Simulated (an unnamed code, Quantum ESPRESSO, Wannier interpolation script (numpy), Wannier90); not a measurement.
# LiPd: spin Hall conductivity from Wannier functions, part 2 of 2

Wanted: a Wannier model of LiPd with spin–orbit coupling and its spin Hall conductivity.

Quantum ESPRESSO and Wannier90; PBE, plane waves, spinors with spin–orbit coupling; Wannier interpolation.

So far. Step 2 (Self-consistent run): The run, held to time reversal, converged; its Fermi energy lies at 11.89 eV on this program's zero.

In doubt: a PseudoDojo file used here is known to give poor structures and forces, which bears on pressures, cells, forces and phonons.

### Step 7. Check of the interpolation

Level of this step: PBE plane-wave DFT on spinors with spin-orbit coupling, PseudoDojo norm-conserving fully relativistic potentials; Wannier interpolation (Wannier90).

Before any sum the model is held against the path.

The input, w.win:

```
(the same file with)
geninterp = true
```

Run with:

```console
> OMP_NUM_THREADS=1 postw90.x w > geninterp.out
```

Log:

```text
[excerpt: banners, tables of k-points and intermediate centres left out]
                                    SYSTEM
                                    ------
                              Lattice Vectors (Ang)
                    a_1     2.977000   0.000000   0.000000
                    a_2     0.000000   2.977000   0.000000
                    a_3     0.000000   0.000000   2.977000
                   Unit Cell Volume:      26.38375  (Ang^3)
                        Reciprocal-Space Vectors (Ang^-1)
                    b_1     2.110576   0.000000   0.000000
                    b_2     0.000000   2.110576   0.000000
                    b_3     0.000000   0.000000   2.110576
 *----------------------------------------------------------------------------*
 |   Site       Fractional Coordinate          Cartesian Coordinate (Ang)     |
 +----------------------------------------------------------------------------+
 | li   1   0.00000   0.00000   0.00000   |    0.00000   0.00000   0.00000    |
 | pd   1   0.50000   0.50000   0.50000   |    1.48850   1.48850   1.48850    |
 *----------------------------------------------------------------------------*
 *-------------------------------- POSTW90 -----------------------------------*
 |  Number of Wannier Functions               :                26             |
 |  Number of electrons per state             :                 1             |
 |  Scissor shift applied to conduction bands :             0.000             |
 |  Number of valence bands                   :       not defined             |
 |  Fermi energy (eV)                         :             0.000             |
 |  Output verbosity (1=low, 5=high)          :                 1             |
 |  Timing Level (1=low, 5=high)              :                 1             |
[... cut ...]
 |  Global interpolation k-points defined     :                 F             |
 *----------------------------------------------------------------------------*
 *----------------------------------------------------------------------------*
 *------------------------Generic Band Interpolation--------------------------*
 |  Compute Properties at given k-points      :                 T             |
 |  Calculate band gradients                  :                 F             |
 |  Write data into a single file             :                 T             |
 *----------------------------------------------------------------------------*
 *---------------------------------- K-MESH ----------------------------------*
 +----------------------------------------------------------------------------+
 |                    Distance to Nearest-Neighbour Shells                    |
 |                    ------------------------------------                    |
 |          Shell             Distance (Ang^-1)          Multiplicity         |
 |          -----             -----------------          ------------         |
 +----------------------------------------------------------------------------+
 | The b-vectors are chosen automatically                                     |
 | The following shells are used:                       1                     |
 +----------------------------------------------------------------------------+
 |                        Shell   # Nearest-Neighbours                        |
 |                        -----   --------------------                        |
 |                          1               6                                 |
 +----------------------------------------------------------------------------+
 | Completeness relation is fully satisfied [Eq. (B1), PRB 56, 12847 (1997)]  |
 +----------------------------------------------------------------------------+
 |                  b_k Vectors (Ang^-1) and Weights (Ang^2)                  |
 |                  ----------------------------------------                  |
 |            No.         b_k(x)      b_k(y)      b_k(z)        w_b           |
 |            ---        --------------------------------     --------        |
 +----------------------------------------------------------------------------+
 |                           b_k Directions (Ang^-1)                          |
 |                           -----------------------                          |
 |            No.           x           y           z                         |
 |            ---        --------------------------------                     |
 +----------------------------------------------------------------------------+
 Reading restart information from file w.chk :
 written on   at 19:39:45 ... done
 *---------------------------------------------------------------------------*
 |                      Generic Band Interpolation routines                  |
 *---------------------------------------------------------------------------*
 |                                All done.                                  |
 *---------------------------------------------------------------------------*
 *===========================================================================*
 *===========================================================================*
 All done: postw90 exiting
```

Wannier model against the run's bands. The electronic bands at the labelled points (eV, zero at the Fermi level; # counts the bands kept):

| point | #7 | #8 | #9 | #10 | #11 | #12 | #13 | #14 |
| --- | --- | --- | --- | --- | --- | --- | --- | --- |
| Γ | -0.90 | -0.90 | -0.90 | -0.90 | -0.61 | -0.61 | 8.77 | 8.77 |
| halfway | -1.43 | -1.43 | -1.29 | -1.29 | -0.72 | -0.72 | 5.70 | 5.70 |
| X | -1.74 | -1.74 | -0.69 | -0.69 | -0.04 | -0.04 | 1.45 | 1.45 |
| halfway | -1.70 | -1.70 | -1.12 | -1.12 | 0.91 | 0.91 | 1.46 | 1.46 |
| M | -1.47 | -1.47 | -0.03 | -0.03 | 1.21 | 1.21 | 1.45 | 1.45 |
| halfway | -1.74 | -1.74 | -1.32 | -1.32 | -1.12 | -1.12 | 5.47 | 5.47 |
| Γ | -0.90 | -0.90 | -0.90 | -0.90 | -0.61 | -0.61 | 8.77 | 8.77 |
| halfway | -1.85 | -1.85 | -1.62 | -1.62 | -1.05 | -1.05 | 7.58 | 7.58 |
| R | 0.01 | 0.01 | 0.01 | 0.01 | 6.28 | 6.28 | 6.85 | 6.85 |
| halfway | -1.88 | -1.88 | -1.27 | -1.27 | 2.09 | 2.09 | 2.52 | 2.52 |
| X | -1.74 | -1.74 | -0.69 | -0.69 | -0.04 | -0.04 | 1.45 | 1.45 |

The same for DFT:

| point | #7 | #8 | #9 | #10 | #11 | #12 | #13 | #14 |
| --- | --- | --- | --- | --- | --- | --- | --- | --- |
| Γ | -0.90 | -0.90 | -0.90 | -0.90 | -0.61 | -0.61 | 8.77 | 8.77 |
| X | -1.74 | -1.74 | -0.69 | -0.69 | -0.04 | -0.04 | 1.44 | 1.44 |
| M | -1.47 | -1.47 | -0.03 | -0.03 | 1.25 | 1.25 | 1.49 | 1.49 |
| Γ | -0.90 | -0.90 | -0.90 | -0.90 | -0.61 | -0.61 | 8.77 | 8.77 |
| R | 0.01 | 0.01 | 0.01 | 0.01 | 6.23 | 6.23 | 6.83 | 6.83 |
| X | -1.74 | -1.74 | -0.69 | -0.69 | -0.04 | -0.04 | 1.44 | 1.44 |

Read from the output:

```yaml
miss_along_the_path_near_the_fermi_energy_r_m_s: 0.0119 eV
miss_along_the_path_near_the_fermi_energy_largest: 0.0711 eV
```

### Step 8. Interpolation on dense meshes

Now the model is summed over the zone. Several meshes show the convergence; the finer ones use the symmetry of the state to skip equivalent points.

A script takes Wannier90's subspace and gauge as they are, with no iterations of its own, and reads the exact spin matrices. Pairs of states closer than 0.02 eV are damped in the spin and orbital sums (the key broadening serves the optics alone). Meshes are rounded to multiples of the Wannier mesh, and the results are averaged over the point group, which imposes its zeros and equalities. 

The input, berry.in:

```
seed = w
model = wannier90
reduce_mesh = true
fermi_energy = 11.88779
temperature = 300
threads = 2
electrons = 11
meshes = 35 35 35  70 70 70  105 105 105
outer_window = 6.39 51.95
frozen_window = 6.39 14.89
broadening = 0.05
```

Run with:

```console
> python berry.py berry.in
```

Log:

```text
Wannier interpolation of Berry-phase quantities

 bands 54, functions 26, k-points 125 (5 5 5), neighbours 6
 states in the outer window: 48 to 52; frozen: 10 to 14
 subspace: Omega_I = 19.3952 A^2 [...]; least singular value of the projections 2.41e-01; [...]; share on the trial orbitals 0.9908
 total spread 33.0545 A^2
   n      centre (A)                     spread (A^2)
   1    0.0000    0.0000    0.0000     1.6291
   2    0.0000    0.0000    0.0000     1.6291
   3    0.0000    0.0000    0.0000     1.1615
   4    0.0000    0.0000    0.0000     1.1615
   5    0.0000    0.0000    0.0000     1.1615
   6    0.0000    0.0000    0.0000     1.1615
[...]
sums are averaged over 96 operations of the point group (48 with time reversal)
 Fermi level of the model for 11 electrons at 300 K: 11.8571 eV (-31 meV from the typed one)
 model ready after 6 s

 anomalous Hall conductivity at the Fermi level (S/cm)
   mesh            T = 0: yz          zx          xy    |  T: yz          zx          xy       seconds   points summed
   35   35   35          0.0         0.0         0.0  |         0.0         0.0         0.0      25.0     42875
   70   70   70          0.0         0.0         0.0  |         0.0         0.0         0.0       8.9     15000
  105  105  105          0.0         0.0         0.0  |         0.0         0.0         0.0      20.8     35750
 mesh 35 35 35: spin Hall z:xy x:yz y:zx     122.8     122.8     122.8; orbital   -1299.3   -1299.3   -1299.3; Nernst   0.000   0.000   0.000
 mesh 70 70 70: spin Hall z:xy x:yz y:zx     122.1     122.1     122.1; orbital   -1299.8   -1299.8   -1299.8; Nernst   0.000   0.000   0.000
 mesh 105 105 105: spin Hall z:xy x:yz y:zx     121.9     121.9     121.9; orbital   -1299.7   -1299.7   -1299.7; Nernst   0.000   0.000   0.000
 largest part removed by the averaging on the shifted mesh 35 35 35 (noise of model and mesh): ahc 0, shc 0, ohc 4

 at the Fermi level, T = 300 K: states below 11.000, density of states 0.795 /eV a cell
[...]
plasma energies xx yy zz (eV):    6.910    6.910    6.910
[...]
spin Hall conductivity ((hbar/e) S/cm); rows current, columns field
   x         0.0        0.0        0.0
             0.0        0.0      121.9
             0.0     -121.9        0.0
   y         0.0        0.0     -121.9
             0.0        0.0        0.0
           121.9        0.0        0.0
   z         0.0      121.9        0.0
          -121.9        0.0        0.0
             0.0        0.0        0.0
 orbital (atom-centred) Hall conductivity ((hbar/e) S/cm); rows current, columns field
   x         0.0        0.0        0.0
             0.0        0.0    -1299.7
             0.0     1299.7        0.0
   y         0.0        0.0     1299.7
             0.0        0.0        0.0
         -1299.7        0.0        0.0
   z         0.0    -1299.7        0.0
          1299.7        0.0        0.0
             0.0        0.0        0.0
[...]
done after 61 s
```

Run time: 61 s. Hardware: 2 threads; peak memory 0.4 GiB.

Counting electrons on the dense mesh moves the Fermi energy by -31 meV from the typed one; the mesh and smearing of the self-consistent run and the miss of the model all enter. All sums of the script use the moved value.

The model follows the run's bands within 1.5 eV of the Fermi energy to 12 meV r.m.s. and 71 meV at worst, inside the 50 and 400 meV that were set as limits.

On the meshes from coarse to fine the spin Hall component z:xy at 300 K reads 123, 122 and 122 (hbar/e) S/cm. The last step changes it by under 1 %, so at the Fermi energy the sum has settled for this model.

T = 300 K, mesh [105, 105, 105]. Spin Hall conductivity, z:xy = x:yz = y:zx against shift of the Fermi energy, zero at the neutral filling:

| shift of the Fermi energy (eV) | spin Hall conductivity, z:xy = x:yz = y:zx ((hbar/e) S/cm) |
| --- | --- |
| -1.50 | 749 |
| -1.35 | 1079 |
| -1.20 | 635 |
| -1.05 | 363 |
| -0.95 | 345 |
| -0.80 | 320 |
| -0.65 | 190 |
| -0.50 | 132 |
| -0.35 | 115 |
| -0.20 | 109 |
| -0.05 | 117 |
| 0.00 | 122 |
| 0.05 | 125 |
| 0.20 | 118 |
| 0.35 | 109 |
| 0.50 | 102 |
| 0.65 | 96 |
| 0.80 | 89.6 |
| 0.95 | 82 |
| 1.05 | 74.4 |
| 1.20 | 48.4 |
| 1.35 | -31.4 |
| 1.50 | -58.7 |

The orbital current is built from atom-centred L of all projected shells; its size, and at times its sign, hang on that choice and on the model.

T = 300 K, mesh [105, 105, 105]. Table of orbital Hall conductivity, z:xy = x:yz = y:zx by shift of the Fermi energy, zero at the neutral filling:

shift of the Fermi energy (eV), orbital Hall conductivity, z:xy = x:yz = y:zx ((hbar/e) S/cm) and a bar from the least value:
```
    -1.50       1988 ##############################
    -1.35       1324 ########################
    -1.20        416 ################
    -1.05       -518 #######
    -0.95       -787 #####
    -0.80      -1028 ###
    -0.65      -1231 #
    -0.50      -1282 
    -0.35      -1287 
    -0.20      -1297 
    -0.05      -1309 
     0.00      -1300 
     0.05      -1267 
     0.20      -1120 ##
     0.35       -968 ###
     0.50       -809 #####
     0.65       -637 ######
     0.80       -444 ########
     0.95       -213 ##########
     1.05        -25 ############
     1.20        364 ###############
     1.35        934 ####################
     1.50       1193 #######################
```

Lorentzian half width 0.05 eV; sound only where both levels lie in the frozen window. The interband conductivity, Re xx = Re yy = Re zz by photon energy:

| photon energy (eV) | interband conductivity, Re xx = Re yy = Re zz (S/cm) |
| --- | --- |
| 0.0000 | 126 |
| 0.2500 | 96 |
| 0.5000 | 100 |
| 0.7500 | 151 |
| 1.0000 | 564 |
| 1.2500 | 2079 |
| 1.5000 | 3042 |
| 1.7500 | 3452 |
| 2.0000 | 3699 |
| 2.2500 | 3587 |
| 2.5000 | 3471 |
| 2.7500 | 3387 |
| 3.0000 | 3361 |
| 3.2500 | 3243 |
| 3.5000 | 3110 |
| 3.7500 | 3041 |
| 4.0000 | 3129 |
| 4.2500 | 2673 |
| 4.5000 | 2319 |
| 4.7500 | 2189 |
| 5.0000 | 2075 |
| 5.2500 | 1943 |
| 5.5000 | 1816 |
| 5.7500 | 1709 |
| 6.0000 | 1590 |

### Step 9. Spin Hall conductivity by postw90

postw90 gives one component by its own formula, as a check of size and sign.

The input, w.win:

```
(the same file with)
berry = true
berry_task = shc
shc_method = qiao
berry_kmesh = 20 20 20
shc_alpha = 1
shc_beta = 2
shc_gamma = 3
kubo_adpt_smr = false
kubo_smr_fixed_en_width = 0.05
fermi_energy_min = 10.8878
fermi_energy_max = 12.8878
fermi_energy_step = 0.1
```

Run with:

```console
> OMP_NUM_THREADS=1 mpirun -n 2 postw90.x w > shc.out
```

Log:

```text
[excerpt: banners, tables of k-points and intermediate centres left out]
                                    SYSTEM
                                    ------
                              Lattice Vectors (Ang)
                    a_1     2.977000   0.000000   0.000000
                    a_2     0.000000   2.977000   0.000000
                    a_3     0.000000   0.000000   2.977000
                   Unit Cell Volume:      26.38375  (Ang^3)
                        Reciprocal-Space Vectors (Ang^-1)
                    b_1     2.110576   0.000000   0.000000
                    b_2     0.000000   2.110576   0.000000
                    b_3     0.000000   0.000000   2.110576
 *----------------------------------------------------------------------------*
 |   Site       Fractional Coordinate          Cartesian Coordinate (Ang)     |
 +----------------------------------------------------------------------------+
 | li   1   0.00000   0.00000   0.00000   |    0.00000   0.00000   0.00000    |
 | pd   1   0.50000   0.50000   0.50000   |    1.48850   1.48850   1.48850    |
 *----------------------------------------------------------------------------*
 *-------------------------------- POSTW90 -----------------------------------*
 |  Number of Wannier Functions               :                26             |
 |  Number of electrons per state             :                 1             |
 |  Scissor shift applied to conduction bands :             0.000             |
 |  Number of valence bands                   :       not defined             |
 |  Fermi energy     :      21 steps from   10.888 to   12.888 eV             |
 |  Output verbosity (1=low, 5=high)          :                 1             |
 |  Timing Level (1=low, 5=high)              :                 1             |
[... cut ...]
 +----------------------------------------------------------------------------+
 | Completeness relation is fully satisfied [Eq. (B1), PRB 56, 12847 (1997)]  |
 +----------------------------------------------------------------------------+
 |                  b_k Vectors (Ang^-1) and Weights (Ang^2)                  |
 |                  ----------------------------------------                  |
 |            No.         b_k(x)      b_k(y)      b_k(z)        w_b           |
 |            ---        --------------------------------     --------        |
 +----------------------------------------------------------------------------+
 |                           b_k Directions (Ang^-1)                          |
 |                           -----------------------                          |
 |            No.           x           y           z                         |
 |            ---        --------------------------------                     |
 +----------------------------------------------------------------------------+
 Reading restart information from file w.chk :
 written on   at 19:39:45 ... done
 Reading overlaps from w.mmn in get_AA_R
 Reading spin matrices from w.spn in get_SS_R : Created
 Reading spin matrices from w.spn in get_SHC_R : Created
 Reading overlaps from w.mmn in get_SHC_R
 Properties calculated in module  b e r r y
   * Spin Hall Conductivity
     Qiao's SHC (Phys.Rev.B 98.214402)
     Fermi energy scan
 Calculation started
 Interpolation grid: 20 20 20
 Using fixed smearing
       fixed smearing width    0.050 eV
 Output data files related to Spin Hall conductivity:
   * w-shc-fermiscan.dat
 All done: postw90 exiting
```

T = 0 K, mesh [20, 20, 20]. Table of spin Hall conductivity, z:xy by shift of the Fermi energy, zero at the Fermi energy typed for the model:

| shift of the Fermi energy (eV) | spin Hall conductivity, z:xy ((hbar/e) S/cm) |
| --- | --- |
| -1.000 | 158 |
| -0.900 | 293 |
| -0.800 | 388 |
| -0.700 | 174 |
| -0.600 | 156 |
| -0.500 | -169 |
| -0.400 | 114 |
| -0.300 | 100 |
| -0.200 | 111 |
| -0.100 | 103 |
| 0.000 | 103 |
| 0.100 | 96.5 |
| 0.200 | 95.6 |
| 0.300 | 86.5 |
| 0.400 | 84.9 |
| 0.500 | 80.2 |
| 0.600 | 71 |
| 0.700 | 68.6 |
| 0.800 | 66.4 |
| 0.900 | 61.1 |
| 1.000 | 55.1 |

The scan is centred on the Fermi energy typed for the model. At zero temperature and on this coarse mesh it is a rough check: at zero shift it gives 103, and the dense sum at 300 K gave 122 for this component, at a Fermi energy moved by -31 meV. The two also damp close pairs of states differently (0.05 and 0.02 eV), which matters where spin–orbit splittings are that small.

### Step 10. Size in conductance quanta

The volume an atom is 13.19 Å³, and its cube root, d = 2.36 Å, serves as a length scale. One conductance quantum over that length gives (e²/h)/d = 3.874×10⁻⁵ S / 2.36×10⁻⁸ cm = 1642 S/cm. The computed 122 (ħ/e) × S/cm is 0.07 of that. For a sample with a resistivity of 50 μΩ cm (σ = 2×10⁴ S/cm, a value assumed for the example) the spin Hall angle, θ = (2e/ħ) σ_s/σ, would be 2 × 122/20000 = 1.2 %; authors who leave out the factor 2 quote half of that.

### Step 11. Outcome

```json
{
  "spin Hall conductivity z:xy (spin:current,field) at 300 K": "122 (hbar/e) S/cm",
  "orbital Hall conductivity z:xy at 300 K, atom-centred L of all projected shells": "-1300 (hbar/e) S/cm",
  "Wannier functions": "26, miss along the path 12 meV r.m.s. near the Fermi energy"
}
```

In words: The spin Hall conductivity z:xy is 122 (hbar/e) S/cm. Within ±1.0 eV this spin Hall component is largest in size, about 350, with the Fermi energy shifted by -0.90 eV; away from zero shift the mesh wasn't checked. Only the intrinsic part is computed; wherever there are carriers, scattering adds side-jump and skew parts of either sign.

[Logs and program files are shortened in this print: banners, set-up blocks, solver, clock and traceback lines can be left out without a mark of their own.]

[Logs are printed without paths, hosts, clocks, repeated set-up lines and the standing remarks that a program may print on its own settings, such as how far it seeks lower states.]

[Hosts, paths, dates, database ids (printed as entryN), source tags and the programs' standing remarks are cut or masked in the printed files.]

[Where a cell is said to come from a database of computed structures, the database is the Materials Project.]

[Lattice constants of own cells that a recipe calls measured were typed without a cited source.]

[This study's Quantum ESPRESSO runs used version 7.5.]
